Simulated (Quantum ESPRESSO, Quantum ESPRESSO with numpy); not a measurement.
## Carriers in RbBr

Wanted: the gap, valleys, effective masses and constant-relaxation-time transport of RbBr.

Main program and level: Quantum ESPRESSO 7.5; DFT PBE, scalar-relativistic, plane waves, PseudoDojo norm-conserving pseudopotentials.

Report form: the programs' logs are mostly left out.

The database entry behind the starting cell differs from later determinations by our own check (about 0.5 % short), so it need not match the best structure at ambient conditions.

### Step 1. Starting point

It takes space group Fm-3m (No. 225, cubic). Conventional cell: a = 6.854 Å, b = 6.854 Å, c = 6.854 Å, α = 90.00°, β = 90.00°, γ = 90.00°. Rb has 6 Br at 3.43 Å nearest. Nearest to Br lie 6 Rb at 3.43 Å. Farther neighbours and most contacts between anions are not listed.

### Step 2. A first look on a coarse mesh

A cheap first run: it tells metal from semiconductor and sets the mesh and the occupations of what follows.

The input, probe.in:

```
 &control
    calculation='scf',
    prefix='x',
    outdir='./tmp',
    pseudo_dir='./pseudo',
    tprnfor=.true.,
    tstress=.true.,
    verbosity='high',
 /
 &system
    ibrav=0,
    nat=2,
    ntyp=2,
    ecutwfc=46.0,
    occupations='smearing',
    smearing='gaussian',
    degauss=0.01,
 /
 &electrons
    conv_thr=1.0d-07,
    mixing_beta=0.7,
    electron_maxstep=100,
 /
ATOMIC_SPECIES
 Rb     85.4678  Rb.upf
 Br     79.9040  Br.upf
CELL_PARAMETERS angstrom
     0.000000000    3.427000000    3.427000000
     3.427000000    0.000000000    3.427000000
     3.427000000    3.427000000    0.000000000
ATOMIC_POSITIONS crystal
 Rb     0.000000000   0.000000000   0.000000000
 Br     0.500000000   0.500000000   0.500000000
K_POINTS automatic
 4 4 4 0 0 0
```

Launch:

```bash
OMP_NUM_THREADS=1 mpirun -n 4 pw.x -nk 4 -in probe.in > probe.out
```

Elapsed: 2.3 s, on 4 MPI ranks of Intel Xeon Platinum 8559C (Emerald Rapids), shared host; peak memory 0.08 GiB; 8.3 s of CPU time.

A gap read on the k-mesh alone can miss the band edges.

This step gave:

```yaml
free_energy: -1166.4520 eV
energy_per_atom: -583.2260 eV
volume_per_atom: 40.25 Å³
pressure: 0.959 GPa
gap_on_the_ground_state_mesh: 4.364 eV
```

The cell starts near rest (1.0 GPa), and the mesh shows a gap of 4.36 eV.

### Step 3. Ground state

The self-consistent density of the unstrained cell, on which its band runs build.

scf.in, as its differences from probe.in of step 2:

```diff
@@ -7,3 +7,2 @@
     tstress=.true.,
-    verbosity='high',
  /
@@ -14,8 +13,7 @@
     ecutwfc=46.0,
-    occupations='smearing',
-    smearing='gaussian',
-    degauss=0.01,
+    occupations='fixed',
+    nbnd=10,
  /
  &electrons
-    conv_thr=1.0d-07,
+    conv_thr=1.0d-12,
     mixing_beta=0.7,
@@ -34,2 +32,2 @@
 K_POINTS automatic
- 4 4 4 0 0 0
+ 6 6 6 0 0 0
```

Launch:

```bash
OMP_NUM_THREADS=1 mpirun -n 4 pw.x -nk 4 -in scf.in > scf.out
```

Wall time 3.4 s (4 MPI ranks); peak memory 0.08 GiB; 13 s of CPU time.

Numbers from this step:

- free energy: -1166.4523 eV
- energy per atom: -583.2261 eV
- pressure: 0.9570 GPa
- gap on the ground-state mesh: 4.365 eV

At this level the gap is 4.37 eV on the k-mesh of the self-consistent run, which can miss the band edges.

### Step 4. Band mesh and path

A mesh of 16×16×16 points at fixed density shows where the extrema lie and feeds the interpolation.

The input, nscf.in:

```
 &control
  verbosity = 'high'
    calculation='nscf',
    prefix='x',
    outdir='./tmp',
    pseudo_dir='./pseudo',
 /
 &system
  nbnd = 16
    ibrav=0,
    nat=2,
    ntyp=2,
    ecutwfc=46.0,
    occupations='fixed',
 /
 &electrons
  diago_full_acc = .true.
  diago_thr_init = 1.0d-9
    conv_thr=1.0d-12,
    mixing_beta=0.7,
    electron_maxstep=100,
 /
ATOMIC_SPECIES
 Rb     85.4678  Rb.upf
 Br     79.9040  Br.upf
CELL_PARAMETERS angstrom
     0.000000000    3.427000000    3.427000000
     3.427000000    0.000000000    3.427000000
     3.427000000    3.427000000    0.000000000
ATOMIC_POSITIONS crystal
 Rb     0.000000000   0.000000000   0.000000000
 Br     0.500000000   0.500000000   0.500000000
K_POINTS automatic
 16 16 16 0 0 0
```

Launch:

```bash
OMP_NUM_THREADS=1 mpirun -n 4 pw.x -nk 4 -in nscf.in > nscf.out
```

Wall time 14 s (4 MPI ranks); peak memory 0.08 GiB.

This step gave:

```
gap on the band mesh : 4.365 eV
```

### Step 5. Curvature at the band edges

The curvature is taken from levels at small steps around each extremum, in 13 directions and at two step lengths.

bands.in, as its differences from nscf.in of step 4:

```diff
@@ -2,3 +2,3 @@
   verbosity = 'high'
-    calculation='nscf',
+    calculation='bands',
     prefix='x',
@@ -32,3 +32,12 @@
  Br     0.500000000   0.500000000   0.500000000
-K_POINTS automatic
- 16 16 16 0 0 0
+K_POINTS crystal
+ 106
+   0.000000000  0.000000000  0.000000000 1
+   0.000000000  0.004363392  0.004363392 1
+   0.004363392  0.000000000  0.004363392 1
+   0.004363392  0.004363392  0.000000000 1
+   0.003085384  0.003085384  0.006170768 1
+  -0.003085384  0.003085384  0.000000000 1
+   0.003085384  0.006170768  0.003085384 1
+  -0.003085384  0.000000000  0.003085384 1
+      [... 98 more points cut here ...]
```

Launch:

```bash
OMP_NUM_THREADS=1 mpirun -n 4 pw.x -nk 4 -in bands.in > bands.out
```

Wall time 11 s (4 MPI ranks); peak memory 0.08 GiB; 44 s of CPU time.

This step gave:

| Property | Result |
| --- | --- |
| gap | 4.365 eV |
| least direct gap at the extrema | 4.365 eV |

Principal masses from central differences at 0.008 and 0.03 1/Å; none where several bands meet, where no mass tensor could be fitted or where the gap at the point is too small for a parabola; 0.04 and 0.08 1/Å away from Γ, extrapolated to zero step, since the plane-wave count jumps with k. Band extrema:

| band | point | k1 | k2 | k3 | valleys in the zone | degeneracy | E - E_VBM (eV) | direct gap there (eV) | m1 (m_e) | m2 (m_e) | m3 (m_e) | DOS mass of one valley (m_e) | conductivity mass (m_e) | non-parabolicity (1/eV) |
| --- | --- | --- | --- | --- | --- | --- | --- | --- | --- | --- | --- | --- | --- | --- |
| conduction | Γ | 0 | 0 | 0 | 1 | 1 | 4.365 | 4.365 | 0.372 | 0.372 | 0.372 | 0.372 | 0.372 | - |
| valence | Γ | 0 | 0 | 0 | 1 | 3 | 0 | 4.365 | - | - | - | - | - | - |

Cartesian directions of the cell. Directional masses, by row:

| band | point | branch from the edge | offset from the edge (eV) | m along 100 (m_e) | m along 010 (m_e) | m along 001 (m_e) | m along 110 (m_e) | m along 101 (m_e) | m along 011 (m_e) | m along 111 (m_e) |
| --- | --- | --- | --- | --- | --- | --- | --- | --- | --- | --- |
| conduction | Γ | 1 | 0 | 0.372 | 0.372 | 0.372 | 0.372 | 0.372 | 0.372 | 0.372 |
| valence | Γ | 1 | 0 | 5.36 | 5.36 | 5.36 | 5.35 | 5.35 | 5.35 | 2.52 |
| valence | Γ | 2 | 0 | 5.36 | 5.36 | 5.36 | 2 | 2 | 2 | 2.52 |
| valence | Γ | 3 | 0 | 0.556 | 0.556 | 0.556 | 0.676 | 0.676 | 0.676 | 0.727 |

Band alignment, in eV, zero at the valence-band maximum:

|  | energy (eV) |
| --- | --- |
| conduction Γ | 4.37 |
| valence Γ | 0.00 |
| valence Γ | 0.00 |
| valence Γ | 0.00 |

The refined gap is 4.365 eV, within a few meV of the value on the ground-state mesh. The valence top is threefold here, which spin–orbit coupling would split.

### Step 6. Transport from the interpolated bands

Boltzmann transport with one relaxation time: doping only moves the chemical potential, and τ drops out of the Seebeck and Hall coefficients.

This step: DFT PBE, scalar-relativistic, plane waves, PseudoDojo norm-conserving pseudopotentials (Quantum ESPRESSO with numpy post-processing).

This step gave:

| Property | Result |
| --- | --- |
| hole density-of-states mass at 300 K | 6.77 m_e, all valleys |
| electron density-of-states mass at 300 K | 0.378 m_e, all valleys; rough where light |
| gap used | 4.365 eV |

Rigid bands, constant relaxation time; rows that the mesh does not resolve are left out; x, y and z agree. Transport, by row, the first 40 of 48 rows:

| T (K) | doping (cm^-3, + holes) | mu - E_VBM (eV) | S x (uV/K) | sigma/tau x (1/(Ω m s)) | kappa_e/tau x (W/(m K s)) | S² sigma/tau x (W/(m K² s)) | R_H, B along z (cm³/C) | Lorenz number (1e-8 V²/K²) | conductivity mass (m_e) | minority/majority carriers | mean S with tau ~ 1/DOS (uV/K) |
| --- | --- | --- | --- | --- | --- | --- | --- | --- | --- | --- | --- |
| 300 | -1.00e21 | 5.17 | -13 | 5.23e19 | 3.81e14 | 8.83e9 | -0.00616 | 2.43 | 0.539 | 6.10e-88 | -4.2 |
| 300 | -3.00e20 | 4.762 | -26.9 | 1.88e19 | 1.36e14 | 1.36e10 | -0.0207 | 2.41 | 0.451 | 1.50e-80 | -14 |
| 300 | -1.00e20 | 4.563 | -52.6 | 6.86e18 | 4.77e13 | 1.90e10 | -0.0623 | 2.32 | 0.411 | 9.60e-77 | -32.3 |
| 300 | -3.00e19 | 4.451 | -107.7 | 2.15e18 | 1.37e13 | 2.50e10 | -0.208 | 2.12 | 0.393 | 2.50e-74 | -77 |
| 300 | -1.00e19 | 4.394 | -181.4 | 7.28e17 | 4.29e12 | 2.40e10 | -0.624 | 1.96 | 0.387 | 6.60e-73 | -144.8 |
| 300 | -3.00e18 | 4.353 | -276.5 | 2.20e17 | 1.24e12 | 1.68e10 | -2.08 | 1.89 | 0.385 | 1.10e-71 | -235.1 |
| 300 | -1.00e18 | 4.322 | -368.4 | 7.34e16 | 4.10e11 | 9.96e9 | -6.23 | 1.86 | 0.384 | 1.10e-70 | -325.2 |
| 300 | -1.00e17 | 4.261 | -565.6 | 7.34e15 | 4.07e10 | 2.35e9 | -62.3 | 1.85 | 0.384 | 1.20e-68 | -521.5 |
| 300 | 1.00e17 | 0.217 | 942.6 | 9.46e14 | 5.32e9 | 8.41e8 | 68.7 | 1.87 | 2.98 | 1.20e-68 | 879.6 |
| 300 | 1.00e18 | 0.1575 | 744.2 | 9.46e15 | 5.32e10 | 5.24e9 | 6.87 | 1.87 | 2.98 | 1.20e-70 | 681.2 |
| 300 | 3.00e18 | 0.129 | 649.6 | 2.84e16 | 1.59e11 | 1.20e10 | 2.29 | 1.87 | 2.98 | 1.30e-71 | 586.6 |
| 300 | 1.00e19 | 0.0978 | 546 | 9.45e16 | 5.32e11 | 2.82e10 | 0.687 | 1.87 | 2.98 | 1.20e-72 | 483 |
| 300 | 3.00e19 | 0.069 | 451.8 | 2.83e17 | 1.60e12 | 5.78e10 | 0.229 | 1.88 | 2.98 | 1.30e-73 | 388.8 |
| 300 | 1.00e20 | 0.0366 | 349.5 | 9.40e17 | 5.34e12 | 1.15e11 | 0.0686 | 1.89 | 3 | 1.10e-74 | 286.8 |
| 300 | 3.00e20 | 0.0047 | 259 | 2.78e18 | 1.61e13 | 1.87e11 | 0.0229 | 1.93 | 3.04 | 1.10e-75 | 196.6 |
| 300 | 1.00e21 | -0.0376 | 169.2 | 8.87e18 | 5.41e13 | 2.54e11 | 0.00691 | 2.03 | 3.18 | 6.30e-77 | 106.3 |
| 600 | -1.00e21 | 5.166 | -26.2 | 5.20e19 | 7.53e14 | 3.56e10 | -0.00617 | 2.41 | 0.541 | 6.50e-44 | -8.7 |
| 600 | -3.00e20 | 4.756 | -53.4 | 1.86e19 | 2.59e14 | 5.31e10 | -0.0208 | 2.32 | 0.454 | 6.10e-40 | -28.3 |
| 600 | -1.00e20 | 4.552 | -99.9 | 6.74e18 | 8.65e13 | 6.73e10 | -0.0624 | 2.14 | 0.418 | 9.40e-38 | -65.7 |
| 600 | -3.00e19 | 4.426 | -178.2 | 2.10e18 | 2.47e13 | 6.68e10 | -0.208 | 1.96 | 0.402 | 3.60e-36 | -137.3 |
| 600 | -1.00e19 | 4.349 | -264.1 | 7.09e17 | 7.99e12 | 4.94e10 | -0.624 | 1.88 | 0.398 | 4.80e-35 | -220.2 |
| 600 | -3.00e18 | 4.279 | -364.6 | 2.14e17 | 2.37e12 | 2.84e10 | -2.08 | 1.85 | 0.396 | 6.10e-34 | -319.2 |
| 600 | -1.00e18 | 4.221 | -458.3 | 7.13e16 | 7.85e11 | 1.50e10 | -6.24 | 1.84 | 0.395 | 5.80e-33 | -412.4 |
| 600 | -1.00e17 | 4.1 | -656.3 | 7.13e15 | 7.84e10 | 3.07e9 | -62.4 | 1.83 | 0.395 | 5.90e-31 | -610.2 |
| 600 | 1.00e17 | 0.5013 | 1043 | 7.33e14 | 6.20e9 | 7.98e8 | 77.4 | 1.41 | 3.84 | 5.90e-31 | 973 |
| 600 | 1.00e18 | 0.3822 | 844.9 | 7.33e15 | 6.20e10 | 5.23e9 | 7.74 | 1.41 | 3.85 | 5.90e-33 | 774.6 |
| 600 | 3.00e18 | 0.3254 | 750.2 | 2.20e16 | 1.86e11 | 1.24e10 | 2.58 | 1.41 | 3.85 | 6.50e-34 | 679.9 |
| 600 | 1.00e19 | 0.2631 | 646.5 | 7.32e16 | 6.19e11 | 3.06e10 | 0.774 | 1.41 | 3.85 | 5.90e-35 | 576.2 |
| 600 | 3.00e19 | 0.2061 | 552 | 2.20e17 | 1.86e12 | 6.69e10 | 0.258 | 1.41 | 3.85 | 6.50e-36 | 481.7 |
| 600 | 1.00e20 | 0.1432 | 448.7 | 7.29e17 | 6.17e12 | 1.47e11 | 0.0775 | 1.41 | 3.86 | 5.80e-37 | 378.5 |
| 600 | 3.00e20 | 0.0847 | 355.3 | 2.17e18 | 1.83e13 | 2.74e11 | 0.0259 | 1.41 | 3.9 | 6.20e-38 | 285.5 |
| 600 | 1.00e21 | 0.0168 | 255.9 | 6.99e18 | 5.87e13 | 4.58e11 | 0.00788 | 1.4 | 4.03 | 5.00e-39 | 187.1 |
| 900 | -1.00e21 | 5.16 | -39.4 | 5.17e19 | 1.11e15 | 8.04e10 | -0.00618 | 2.38 | 0.545 | 4.60e-29 | -12.9 |
| 900 | -3.00e20 | 4.745 | -78.4 | 1.84e19 | 3.66e14 | 1.13e11 | -0.0208 | 2.21 | 0.46 | 3.20e-26 | -43.8 |
| 900 | -1.00e20 | 4.532 | -138.5 | 6.60e18 | 1.21e14 | 1.27e11 | -0.0625 | 2.03 | 0.427 | 1.50e-24 | -96.4 |
| 900 | -3.00e19 | 4.386 | -226.3 | 2.04e18 | 3.50e13 | 1.05e11 | -0.208 | 1.9 | 0.414 | 3.30e-23 | -179.9 |
| 900 | -1.00e19 | 4.284 | -315.9 | 6.88e17 | 1.15e13 | 6.86e10 | -0.625 | 1.85 | 0.41 | 3.70e-22 | -267.8 |
| 900 | -3.00e18 | 4.185 | -417.8 | 2.07e17 | 3.42e12 | 3.61e10 | -2.08 | 1.84 | 0.408 | 4.40e-21 | -369 |
| 900 | -1.00e18 | 4.098 | -511.9 | 6.91e16 | 1.14e12 | 1.81e10 | -6.25 | 1.83 | 0.408 | 4.00e-20 | -462.9 |
| 900 | -1.00e17 | 3.919 | -710.1 | 6.91e15 | 1.14e11 | 3.49e9 | -62.5 | 1.83 | 0.408 | 4.10e-18 | -661 |

Mean of the diagonal. The Seebeck coefficient by p-type doping:

| p-type doping (cm^-3) | 300 K (μV/K) | 600 K (μV/K) | 900 K (μV/K) |
| --- | --- | --- | --- |
| 1.0e17 | 943 | 1043 | 1087 |
| 1.0e18 | 744 | 845 | 889 |
| 3.0e18 | 650 | 750 | 794 |
| 1.0e19 | 546 | 646 | 690 |
| 3.0e19 | 452 | 552 | 596 |
| 1.0e20 | 350 | 449 | 492 |
| 3.0e20 | 259 | 355 | 398 |
| 1.0e21 | 169 | 256 | 296 |

The density of states has structure finer than the step of the table below, so its rows give means over 0.2 eV, whole bins alone (the curve runs from -1.5 to 5.86 eV). Peaks (eV: height): -0.66: 5.78, -0.34: 28.6.

Density of states against energy, zero at the valence-band maximum; means over each step:

| energy (eV) | density of states (states/eV/cell) |
| --- | --- |
| -1.2 | 0 |
| -1.0 | 0.371 |
| -0.8 | 3.44 |
| -0.6 | 4.69 |
| -0.4 | 9.79 |
| -0.2 | 10.5 |
| 0.0 | 1.16 |
| 0.2 | 0 |
| 0.4 | 0 |
| 0.6 | 0 |
| 0.8 | 0 |
| 1.0 | 0 |
| 1.2 | 0 |
| 1.4 | 0 |
| 1.6 | 0 |
| 1.8 | 0 |
| 2.0 | 0 |
| 2.2 | 0 |
| 2.4 | 0 |
| 2.6 | 0 |
| 2.8 | 0 |
| 3.0 | 0 |
| 3.2 | 0 |
| 3.4 | 0 |
| 3.6 | 0 |
| 3.8 | 0 |
| 4.0 | 0 |
| 4.2 | 0 |
| 4.4 | 0.0219 |
| 4.6 | 0.0685 |
| 4.8 | 0.106 |
| 5.0 | 0.144 |
| 5.2 | 0.185 |
| 5.4 | 0.233 |
| 5.6 | 0.357 |

Settings: bands on 16×16×16 points, 940 star functions (5 a point), sums on 99×99×99; no shift of the gap.

The thermal density-of-states mass of electrons, 0.38 mₑ, agrees with 0.37 mₑ from the curvature and the valley count.

### Step 7. Outcome

| Quantity | Value |
| --- | --- |
| gap | 4.365 eV, direct |
| valence-band maximum | Γ |
| conduction-band minimum | Γ |
| electron masses (mₑ) | 0.372, 0.372, 0.372 |
| hole masses along [100], from the top branch down (mₑ) | 5.36, 5.36, 0.556 |
| hole masses along [111], from the top branch down (mₑ) | 2.52, 2.52, 0.727 |
| Seebeck coefficient at 300 K, n-type 1e19 cm⁻³ (x, y, z) | -181, -181, -181 µV/K |
| Seebeck coefficient at 300 K, p-type 1e19 cm⁻³ (x, y, z) | 546, 546, 546 µV/K |

RbBr has a direct gap of 4.37 eV at this level, from Γ to Γ, with conductivity masses of 0.37 mₑ (from the curvature) for electrons and 3.0 mₑ (thermal average) for holes. The conduction valley is nearly isotropic. The valence top is 3-fold degenerate, so holes have several branches whose masses depend on direction. Spin–orbit coupling, left out here, would split a branch off, which lowers the hole density of states and the p-type Seebeck coefficient. At 1e20 cm⁻³ and 300 K the power factor over τ is larger for holes, by a factor of 6.1; equal relaxation times are assumed, which favours heavy bands. Between 1e17 and 1e18 cm⁻³ the Seebeck coefficient of holes falls by 198 µV/K, the (k/e) ln 10 = 198 µV/K a decade of a non-degenerate gas. Holes in wide-gap halides tend to trap themselves and hop, and such crystals are hard to dope, so the p-type rows are formal. Semilocal functionals usually give gaps that are too small, and light masses that are too light along with them. Spin–orbit coupling is left out, which can shift and split bands of the heavier elements.

[Launcher and loader lines and one remark on files are left out of these logs.]

[Logs are printed without paths, hosts, clocks, repeated set-up lines and the standing remarks that a program may print on its own settings, such as how far it seeks lower states.]

[Hosts, paths, dates, database ids (printed as entryN), source tags and the programs' standing remarks are cut or masked in the printed files.]
